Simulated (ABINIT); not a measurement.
# Beyond one shot: Mg2Si (Fm-3m), part 2 of 3

Wanted: G0W0 and self-consistent gaps of Mg2Si (Fm-3m), with the cost of the cycles.

ABINIT 10.8.3; PBE and many-body steps on it, plane waves. Known limits of the many-body steps: not at the basis limit; mesh may overstate the screening; coarse k mesh.

So far. Step 4 (G0W0): The gap on the mesh goes from 0.20 eV to 0.63 eV, a correction of +0.42 eV. Step 5 (QSGW, cycle 1): Against G0W0 in ABINIT (4×4×4 mesh, 157 bands, screening to 163.3 eV, Godby-Needs plasmon pole), the gap moves by +0.144 eV.

**6. Screening, 4×4×4 mesh, 157 bands, screening to 163.3 eV**

This step: RPA screening on PBE, plane waves, norm-conserving pseudopotentials.

Contents of run.abi:

```
acell 3*1.0 Angstrom
rprim 
  -0.000000000000 3.175000000000 3.175000000000
  3.175000000000 -0.000000000000 3.175000000000
  3.175000000000 3.175000000000 -0.000000000000
ntypat 2
znucl 12 14
natom 3
typat 1 1 2
xred 
  0.250000000000 0.250000000000 0.250000000000
  0.750000000000 0.750000000000 0.750000000000
  0.000000000000 0.000000000000 0.000000000000
pp_dirpath "pseudos"
pseudos "Mg.upf, Si.upf"
ecut 38
ngkpt 4 4 4
nshiftk 1
shiftk 0 0 0
kptopt 1
chksymbreak 0
istwfk *1
occopt 1
irdwfk 1
optdriver 3
nband 157
ecuteps 6
inclvkb 2
awtr 1
symchi 1
gwcalctyp 28
mbpt_sciss 0.673 eV
nqptdm 1
qptdm 
  0 0 0
indata_prefix "in"
outdata_prefix "out"
tmpdata_prefix "tmp"
```

On the command line:

```bash
OMP_NUM_THREADS=1 mpirun -n 4 abinit run.abi > log
```

Output:

```text
.Version 10.8.3 of ABINIT. v10.8.2 released Aug 2026.

 Symmetries : space group Fm -3 m (#225); Bravais cF (face-center cubic)
[... echo of the input left out ...]
== DATASET  1 ==================================================================
-   mpi_nproc: 4, omp_nthreads: 1 (-1 if OMP is not activated)

--- !DatasetInfo
iteration_state: {dtset: 1, }
dimensions: {natom: 3, nkpt: 8, mband: 157, nsppol: 1, nspinor: 1, nspden: 1, mpw: 4909, }
cutoff_energies: {ecut:  38.0, pawecutdg:  -1.0, }
electrons: {nelect:   2.40000000E+01, charge:   0.00000000E+00, occopt:   1.00000000E+00, tsmear:   1.00000000E-02, }

 SCREENING: Calculation of the susceptibility and dielectric matrices

 Based on a program developped by R.W. Godby, V. Olevano, G. Onida, and L. Reining.
 Incorporated in ABINIT by V. Olevano, G.-M. Rignanese, and M. Torrent.
.Using double precision arithmetic ; gwpc =  8

[... cell and pseudopotentials left out ...]
--------------------------------------------------------------------------------

 ==== K-mesh for the wavefunctions ====
 Number of points in the irreducible wedge :     8
[... list of points left out ...]
 Together with 48 symmetry operations and time-reversal symmetry
 yields    64 points in the full Brillouin Zone.

 ==== Q-mesh for the screening function ====
 Number of points in the irreducible wedge :     8
[... list of points left out ...]
 Together with 48 symmetry operations and time-reversal symmetry
 yields    64 points in the full Brillouin Zone.

 setmesh: FFT mesh size selected  =    36x   36x   36
          total number of points  =        46656

 vcoul_init : cutoff-mode = AUXILIARY_FUNCTION
 q-points for optical limit:   1
     1)      0.000010    0.000020    0.000030

 Dielectric matrix will be calculated only for some
 selected q points provided by the user through the input variables
 nqptdm and qptdm

- screening: taking advantage of time-reversal symmetry
- Maximum band index for partially occupied states nbvw = 12
- Remaining bands to be divided among processors   nbcw = 145
- Number of bands treated by each node ~36

 rdqps: reading QP wavefunctions of the previous step
        looking for file in_QPS
 file not found, 1st iteration initialized with KS eigenelements

 screening : performing a first self-consistency
 update of the energies in W by a scissor operator
 applying a scissor operator of [eV] :   0.673

 Number of electrons calculated from density =   24.0000; Expected =   24.0000
 average of density, n =  0.055559
 r_s =    1.6257
 omega_plasma =   22.7370 [eV]

 calculating chi0 at frequencies [eV] :
  1    0.000000E+00    0.000000E+00
  2    0.000000E+00    2.273696E+01

--------------------------------------------------------------------------------
  q-point number  1        q = ( 0.000000, 0.000000, 0.000000) [r.l.u.]
--------------------------------------------------------------------------------
[... chi0 elements left out ...]
 For q-point:  0.000010 0.000020 0.000030
  dielectric constant =  22.2157
  dielectric constant without local fields =  24.9045

  Average fulfillment of the sum rule on Im[epsilon] for q-point    1 :     63.30  [%]
[... wings left out ...]
== END DATASET(S) ==============================================================
================================================================================

 -outvars: echo values of variables after computation  --------
           etotal      0.0000000000E+00
            nband         157
             nkpt           8
          spgroup         225
 [... the other variables as echoed above ...]

 Calculation completed.
```

Elapsed: 15 s, on 4 MPI ranks of Intel Xeon 6975P-C (Granite Rapids), shared host; peak memory 1.6 GiB.

This step gave:

```
ε∞ with local fields, on this mesh, along the program's q direction : 22.22
the same without local fields                                       : 24.90
plasma frequency                                                    : 22.74 eV
plane waves in the screening matrix                                 : 307
```

This screening uses the functional's bands under a rigid shift, the mean opening of the cycle before.

**7. Screening, 4×4×4 mesh, 157 bands, screening to 163.3 eV**

This step: RPA screening on PBE from quasiparticle energies and orbitals, plane waves, norm-conserving pseudopotentials.

Edit run.abi of step 6 so:

```diff
@@ -30,7 +30,13 @@
 symchi 1
+irdqps 1
 gwcalctyp 28
-mbpt_sciss 0.673 eV
-nqptdm 1
+nqptdm 7
 qptdm 
-  0 0 0
+  0.2500000000 0.0000000000 0.0000000000
+  0.5000000000 0.0000000000 0.0000000000
+  0.2500000000 0.2500000000 0.0000000000
+  0.5000000000 0.2500000000 0.0000000000
+  -0.2500000000 0.2500000000 0.0000000000
+  0.5000000000 0.5000000000 0.0000000000
+  -0.2500000000 0.5000000000 0.2500000000
 indata_prefix "in"
```

Contents of mrgscr.stdin:

```
2
merged
q0_SCR
out_SCR
1
```

On the command line:

```bash
OMP_NUM_THREADS=1 mpirun -n 4 abinit run.abi > log; mrgscr < mrgscr.stdin
```

Output:

```text
.Version 10.8.3 of ABINIT. v10.8.2 released Aug 2026.

 Symmetries : space group Fm -3 m (#225); Bravais cF (face-center cubic)
[... echo of the input left out ...]
== DATASET  1 ==================================================================
-   mpi_nproc: 4, omp_nthreads: 1 (-1 if OMP is not activated)

--- !DatasetInfo
iteration_state: {dtset: 1, }
dimensions: {natom: 3, nkpt: 8, mband: 157, nsppol: 1, nspinor: 1, nspden: 1, mpw: 4909, }
cutoff_energies: {ecut:  38.0, pawecutdg:  -1.0, }
[...]
q-point number  1        q = ( 0.250000, 0.000000, 0.000000) [r.l.u.]
--------------------------------------------------------------------------------
[... chi0 elements left out ...]
  Average fulfillment of the sum rule on Im[epsilon] for q-point    2 :     70.64  [%]

--------------------------------------------------------------------------------
  q-point number  2        q = ( 0.500000, 0.000000, 0.000000) [r.l.u.]
--------------------------------------------------------------------------------
[... chi0 elements left out ...]
  Average fulfillment of the sum rule on Im[epsilon] for q-point    3 :     67.11  [%]

 [... 5 further q-points ...]
```

Elapsed: 76 s, on 4 MPI ranks; peak memory 1.6 GiB; 5 min of CPU time.

Numbers from this step:

- plasma frequency: 22.74 eV
- plane waves in the screening matrix: 307

This screening reads the quasiparticle levels of the cycle before.

**8. QSGW, cycle 2**

The corrected levels of the last cycle go back in.

This step: QSGW on PBE, plane waves, norm-conserving pseudopotentials.

Edit run.abi of step 7 so:

```diff
@@ -24,12 +24,10 @@
 irdwfk 1
-optdriver 3
+optdriver 4
 nband 157
-ecuteps 6
-inclvkb 2
-awtr 1
-symchi 1
-irdqps 1
 gwcalctyp 28
-nqptdm 7
-qptdm 
+ecutsigx 38
+symsigma 0
+nkptgw 8
+kptgw 
+  0.0000000000 0.0000000000 0.0000000000
   0.2500000000 0.0000000000 0.0000000000
@@ -41,2 +39,16 @@
   -0.2500000000 0.5000000000 0.2500000000
+bdgw 
+  9 18
+  9 18
+  9 18
+  9 18
+  9 18
+  9 18
+  9 18
+  9 18
+ecuteps 6
+irdscr 1
+ppmodel 1
+irdqps 1
+rhoqpmix 0.3
 indata_prefix "in"
```

On the command line:

```bash
OMP_NUM_THREADS=1 mpirun -n 4 abinit run.abi > log
```

Output:

```text
.Version 10.8.3 of ABINIT. v10.8.2 released Aug 2026.

 Symmetries : space group Fm -3 m (#225); Bravais cF (face-center cubic)
[... echo of the input left out ...]
== DATASET  1 ==================================================================
-   mpi_nproc: 4, omp_nthreads: 1 (-1 if OMP is not activated)

--- !DatasetInfo
iteration_state: {dtset: 1, }
dimensions: {natom: 3, nkpt: 8, mband: 157, nsppol: 1, nspinor: 1, nspden: 1, mpw: 4909, }
cutoff_energies: {ecut:  38.0, pawecutdg:  -1.0, }
[...]
.  kptgw no:  3; Maximum DeltaE = (   0.037  -0.000) for band index:  1
[...]
.  kptgw no:  7; Maximum DeltaE = (   0.095   0.007) for band index:  7
.  kptgw no:  8; Maximum DeltaE = (  -0.008   0.004) for band index: 10

== END DATASET(S) ==============================================================
================================================================================

 -outvars: echo values of variables after computation  --------
           etotal      0.0000000000E+00
            nband         157
             nkpt           8
          spgroup         225
 [... the other variables as echoed above ...]

 Calculation completed.
```

Elapsed: 8 min, on 4 MPI ranks; peak memory 1.9 GiB; 32 min of CPU time.

Numbers from this step:

* quasiparticle gap on the mesh: 0.802 eV
* gap of the density functional on the mesh: 0.2028 eV
* k of the valence top: 0, 0, 0
* k of the conduction bottom: 0.5, 0.5, 0
* least direct quasiparticle gap on the computed points: 2.554 eV

Against the cycle before, the gap moves by +0.033 eV.

**9. Screening, 4×4×4 mesh, 157 bands, screening to 163.3 eV**

This step: RPA screening on PBE, plane waves, norm-conserving pseudopotentials.

Contents of run.abi:

```
acell 3*1.0 Angstrom
rprim 
  -0.000000000000 3.175000000000 3.175000000000
  3.175000000000 -0.000000000000 3.175000000000
  3.175000000000 3.175000000000 -0.000000000000
ntypat 2
znucl 12 14
natom 3
typat 1 1 2
xred 
  0.250000000000 0.250000000000 0.250000000000
  0.750000000000 0.750000000000 0.750000000000
  0.000000000000 0.000000000000 0.000000000000
pp_dirpath "pseudos"
pseudos "Mg.upf, Si.upf"
ecut 38
ngkpt 4 4 4
nshiftk 1
shiftk 0 0 0
kptopt 1
chksymbreak 0
istwfk *1
occopt 1
irdwfk 1
optdriver 3
nband 157
ecuteps 6
inclvkb 2
awtr 1
symchi 1
gwcalctyp 28
mbpt_sciss 0.721 eV
nqptdm 1
qptdm 
  0 0 0
indata_prefix "in"
outdata_prefix "out"
tmpdata_prefix "tmp"
```

Output:

```text
.Version 10.8.3 of ABINIT. v10.8.2 released Aug 2026.

 Symmetries : space group Fm -3 m (#225); Bravais cF (face-center cubic)
[... echo of the input left out ...]
== DATASET  1 ==================================================================
-   mpi_nproc: 4, omp_nthreads: 1 (-1 if OMP is not activated)

--- !DatasetInfo
iteration_state: {dtset: 1, }
dimensions: {natom: 3, nkpt: 8, mband: 157, nsppol: 1, nspinor: 1, nspden: 1, mpw: 4909, }
cutoff_energies: {ecut:  38.0, pawecutdg:  -1.0, }
[...]
[... chi0 elements left out ...]
 For q-point:  0.000010 0.000020 0.000030
  dielectric constant =  21.9122
  dielectric constant without local fields =  24.5397

  Average fulfillment of the sum rule on Im[epsilon] for q-point    1 :     63.38  [%]
[... wings left out ...]
== END DATASET(S) ==============================================================
================================================================================

 -outvars: echo values of variables after computation  --------
           etotal      0.0000000000E+00
            nband         157
             nkpt           8
          spgroup         225
 [... the other variables as echoed above ...]

 Calculation completed.
```

The job ended after 14 s (4 MPI ranks; peak memory 1.6 GiB).

This step gave:

| Item | Value |
| --- | --- |
| ε∞ with local fields, on this mesh, along the program's q direction | 21.91 |
| the same without local fields | 24.54 |
| plasma frequency | 22.74 eV |
| plane waves in the screening matrix | 307 |

This screening uses the functional's bands under a rigid shift, the mean opening of the cycle before.

**10. Screening, 4×4×4 mesh, 157 bands, screening to 163.3 eV**

This step: RPA screening on PBE from quasiparticle energies and orbitals, plane waves, norm-conserving pseudopotentials.

Edit run.abi of step 9 so:

```diff
@@ -30,7 +30,13 @@
 symchi 1
+irdqps 1
 gwcalctyp 28
-mbpt_sciss 0.721 eV
-nqptdm 1
+nqptdm 7
 qptdm 
-  0 0 0
+  0.2500000000 0.0000000000 0.0000000000
+  0.5000000000 0.0000000000 0.0000000000
+  0.2500000000 0.2500000000 0.0000000000
+  0.5000000000 0.2500000000 0.0000000000
+  -0.2500000000 0.2500000000 0.0000000000
+  0.5000000000 0.5000000000 0.0000000000
+  -0.2500000000 0.5000000000 0.2500000000
 indata_prefix "in"
```

mrgscr.stdin is that of step 7.

On the command line:

```bash
OMP_NUM_THREADS=1 mpirun -n 4 abinit run.abi > log; mrgscr < mrgscr.stdin
```

Output:

```text
.Version 10.8.3 of ABINIT. v10.8.2 released Aug 2026.

 Symmetries : space group Fm -3 m (#225); Bravais cF (face-center cubic)
[... echo of the input left out ...]
== DATASET  1 ==================================================================
-   mpi_nproc: 4, omp_nthreads: 1 (-1 if OMP is not activated)

--- !DatasetInfo
iteration_state: {dtset: 1, }
dimensions: {natom: 3, nkpt: 8, mband: 157, nsppol: 1, nspinor: 1, nspden: 1, mpw: 4909, }
cutoff_energies: {ecut:  38.0, pawecutdg:  -1.0, }
[...]
q-point number  1        q = ( 0.250000, 0.000000, 0.000000) [r.l.u.]
--------------------------------------------------------------------------------
[... chi0 elements left out ...]
  Average fulfillment of the sum rule on Im[epsilon] for q-point    2 :     70.88  [%]

--------------------------------------------------------------------------------
  q-point number  2        q = ( 0.500000, 0.000000, 0.000000) [r.l.u.]
--------------------------------------------------------------------------------
[... chi0 elements left out ...]
  Average fulfillment of the sum rule on Im[epsilon] for q-point    3 :     67.34  [%]

 [... 5 further q-points ...]
```

Wall time 76 s (4 MPI ranks); peak memory 1.6 GiB; 5 min of CPU time.

This step gave:

```
plasma frequency                    : 22.74 eV
plane waves in the screening matrix : 307
```

This screening reads the quasiparticle levels of the cycle before.

**11. QSGW, cycle 3**

This step: QSGW on PBE, plane waves, norm-conserving pseudopotentials.

Edit run.abi of step 10 so:

```diff
@@ -24,12 +24,10 @@
 irdwfk 1
-optdriver 3
+optdriver 4
 nband 157
-ecuteps 6
-inclvkb 2
-awtr 1
-symchi 1
-irdqps 1
 gwcalctyp 28
-nqptdm 7
-qptdm 
+ecutsigx 38
+symsigma 0
+nkptgw 8
+kptgw 
+  0.0000000000 0.0000000000 0.0000000000
   0.2500000000 0.0000000000 0.0000000000
@@ -41,2 +39,16 @@
   -0.2500000000 0.5000000000 0.2500000000
+bdgw 
+  9 18
+  9 18
+  9 18
+  9 18
+  9 18
+  9 18
+  9 18
+  9 18
+ecuteps 6
+irdscr 1
+ppmodel 1
+irdqps 1
+rhoqpmix 0.3
 indata_prefix "in"
```

On the command line:

```bash
OMP_NUM_THREADS=1 mpirun -n 4 abinit run.abi > log
```

Output:

```text
.Version 10.8.3 of ABINIT. v10.8.2 released Aug 2026.

 Symmetries : space group Fm -3 m (#225); Bravais cF (face-center cubic)
[... echo of the input left out ...]
== DATASET  1 ==================================================================
-   mpi_nproc: 4, omp_nthreads: 1 (-1 if OMP is not activated)

--- !DatasetInfo
iteration_state: {dtset: 1, }
dimensions: {natom: 3, nkpt: 8, mband: 157, nsppol: 1, nspinor: 1, nspden: 1, mpw: 4909, }
cutoff_energies: {ecut:  38.0, pawecutdg:  -1.0, }
[...]
.  kptgw no:  6; Maximum DeltaE = (  -0.006  -0.000) for band index:  1
.  kptgw no:  7; Maximum DeltaE = (  -0.008  -0.001) for band index:  1
.  kptgw no:  8; Maximum DeltaE = (  -0.002  -0.000) for band index:  1

== END DATASET(S) ==============================================================
================================================================================

 -outvars: echo values of variables after computation  --------
           etotal      0.0000000000E+00
            nband         157
             nkpt           8
          spgroup         225
 [... the other variables as echoed above ...]

 Calculation completed.
```

The job ended after 8.1 min (4 MPI ranks; peak memory 1.9 GiB).

This step gave:

```yaml
quasiparticle_gap_on_the_mesh: 0.8030 eV
gap_of_the_density_functional_on_the_mesh: 0.2028 eV
k_of_the_valence_top: 0, 0, 0
k_of_the_conduction_bottom: 0.5, 0.5, 0
least_direct_quasiparticle_gap_on_the_computed_points: 2.569 eV
```

Against the cycle before, the gap moves by +0.001 eV.

**12. Screening, 4×4×4 mesh, 157 bands, screening to 163.3 eV**

This step: RPA screening on PBE, plane waves, norm-conserving pseudopotentials.

Contents of run.abi:

```
acell 3*1.0 Angstrom
rprim 
  -0.000000000000 3.175000000000 3.175000000000
  3.175000000000 -0.000000000000 3.175000000000
  3.175000000000 3.175000000000 -0.000000000000
ntypat 2
znucl 12 14
natom 3
typat 1 1 2
xred 
  0.250000000000 0.250000000000 0.250000000000
  0.750000000000 0.750000000000 0.750000000000
  0.000000000000 0.000000000000 0.000000000000
pp_dirpath "pseudos"
pseudos "Mg.upf, Si.upf"
ecut 38
ngkpt 4 4 4
nshiftk 1
shiftk 0 0 0
kptopt 1
chksymbreak 0
istwfk *1
occopt 1
irdwfk 1
optdriver 3
nband 157
ecuteps 6
inclvkb 2
awtr 1
symchi 1
gwcalctyp 28
mbpt_sciss 0.731 eV
nqptdm 1
qptdm 
  0 0 0
indata_prefix "in"
outdata_prefix "out"
tmpdata_prefix "tmp"
```

Output:

```text
.Version 10.8.3 of ABINIT. v10.8.2 released Aug 2026.

 Symmetries : space group Fm -3 m (#225); Bravais cF (face-center cubic)
[... echo of the input left out ...]
== DATASET  1 ==================================================================
-   mpi_nproc: 4, omp_nthreads: 1 (-1 if OMP is not activated)

--- !DatasetInfo
iteration_state: {dtset: 1, }
dimensions: {natom: 3, nkpt: 8, mband: 157, nsppol: 1, nspinor: 1, nspden: 1, mpw: 4909, }
cutoff_energies: {ecut:  38.0, pawecutdg:  -1.0, }
[...]
[... chi0 elements left out ...]
 For q-point:  0.000010 0.000020 0.000030
  dielectric constant =  21.8501
  dielectric constant without local fields =  24.4652

  Average fulfillment of the sum rule on Im[epsilon] for q-point    1 :     63.40  [%]
[... wings left out ...]
== END DATASET(S) ==============================================================
================================================================================

 -outvars: echo values of variables after computation  --------
           etotal      0.0000000000E+00
            nband         157
             nkpt           8
          spgroup         225
 [... the other variables as echoed above ...]

 Calculation completed.
```

Elapsed: 14 s, on 4 MPI ranks; peak memory 1.6 GiB; 56 s of CPU time.

Numbers from this step:

- ε∞ with local fields, on this mesh, along the program's q direction: 21.85
- the same without local fields: 24.47
- plasma frequency: 22.74 eV
- plane waves in the screening matrix: 307

This screening uses the functional's bands under a rigid shift, the mean opening of the cycle before.

**13. Screening, 4×4×4 mesh, 157 bands, screening to 163.3 eV**

This step: RPA screening on PBE from quasiparticle energies and orbitals, plane waves, norm-conserving pseudopotentials.

Edit run.abi of step 12 so:

```diff
@@ -30,7 +30,13 @@
 symchi 1
+irdqps 1
 gwcalctyp 28
-mbpt_sciss 0.731 eV
-nqptdm 1
+nqptdm 7
 qptdm 
-  0 0 0
+  0.2500000000 0.0000000000 0.0000000000
+  0.5000000000 0.0000000000 0.0000000000
+  0.2500000000 0.2500000000 0.0000000000
+  0.5000000000 0.2500000000 0.0000000000
+  -0.2500000000 0.2500000000 0.0000000000
+  0.5000000000 0.5000000000 0.0000000000
+  -0.2500000000 0.5000000000 0.2500000000
 indata_prefix "in"
```

mrgscr.stdin is that of step 10.

On the command line:

```bash
OMP_NUM_THREADS=1 mpirun -n 4 abinit run.abi > log; mrgscr < mrgscr.stdin
```

Output:

```text
.Version 10.8.3 of ABINIT. v10.8.2 released Aug 2026.

 Symmetries : space group Fm -3 m (#225); Bravais cF (face-center cubic)
[... echo of the input left out ...]
== DATASET  1 ==================================================================
-   mpi_nproc: 4, omp_nthreads: 1 (-1 if OMP is not activated)

--- !DatasetInfo
iteration_state: {dtset: 1, }
dimensions: {natom: 3, nkpt: 8, mband: 157, nsppol: 1, nspinor: 1, nspden: 1, mpw: 4909, }
cutoff_energies: {ecut:  38.0, pawecutdg:  -1.0, }
[...]
q-point number  1        q = ( 0.250000, 0.000000, 0.000000) [r.l.u.]
--------------------------------------------------------------------------------
[... chi0 elements left out ...]
  Average fulfillment of the sum rule on Im[epsilon] for q-point    2 :     70.91  [%]

--------------------------------------------------------------------------------
  q-point number  2        q = ( 0.500000, 0.000000, 0.000000) [r.l.u.]
--------------------------------------------------------------------------------
[... chi0 elements left out ...]
  Average fulfillment of the sum rule on Im[epsilon] for q-point    3 :     67.33  [%]

 [... 5 further q-points ...]
```

It took 77 s on 4 MPI ranks; peak memory 1.6 GiB.

This step gave:

```yaml
plasma_frequency: 22.74 eV
plane_waves_in_the_screening_matrix: 307
```

This screening reads the quasiparticle levels of the cycle before.

[end of part 2 of 3]

[Paths, hosts, dates, memory and timing lines, banners, echoed tables and standing remarks are left out of the program output.]

[Logs are printed without paths, hosts, clocks, repeated set-up lines and the standing remarks that a program may print on its own settings, such as how far it seeks lower states.]

[Runs of the session that timed out or met a known fault of the program may be left out.]

[Hosts, paths, dates, database ids (printed as entryN), source tags and the programs' standing remarks are cut or masked in the printed files.]

[G0W0 gaps are taken among the corrected bands and points alone; a level outside them can change the order at an edge.]

[Where the unnamed code stands beside ABINIT at settings called matched, ABINIT's density can come from a denser mesh and the files from another edition; pairs whose starting gaps differed by over 0.03 eV were left out, so agreement reads better than it is.]
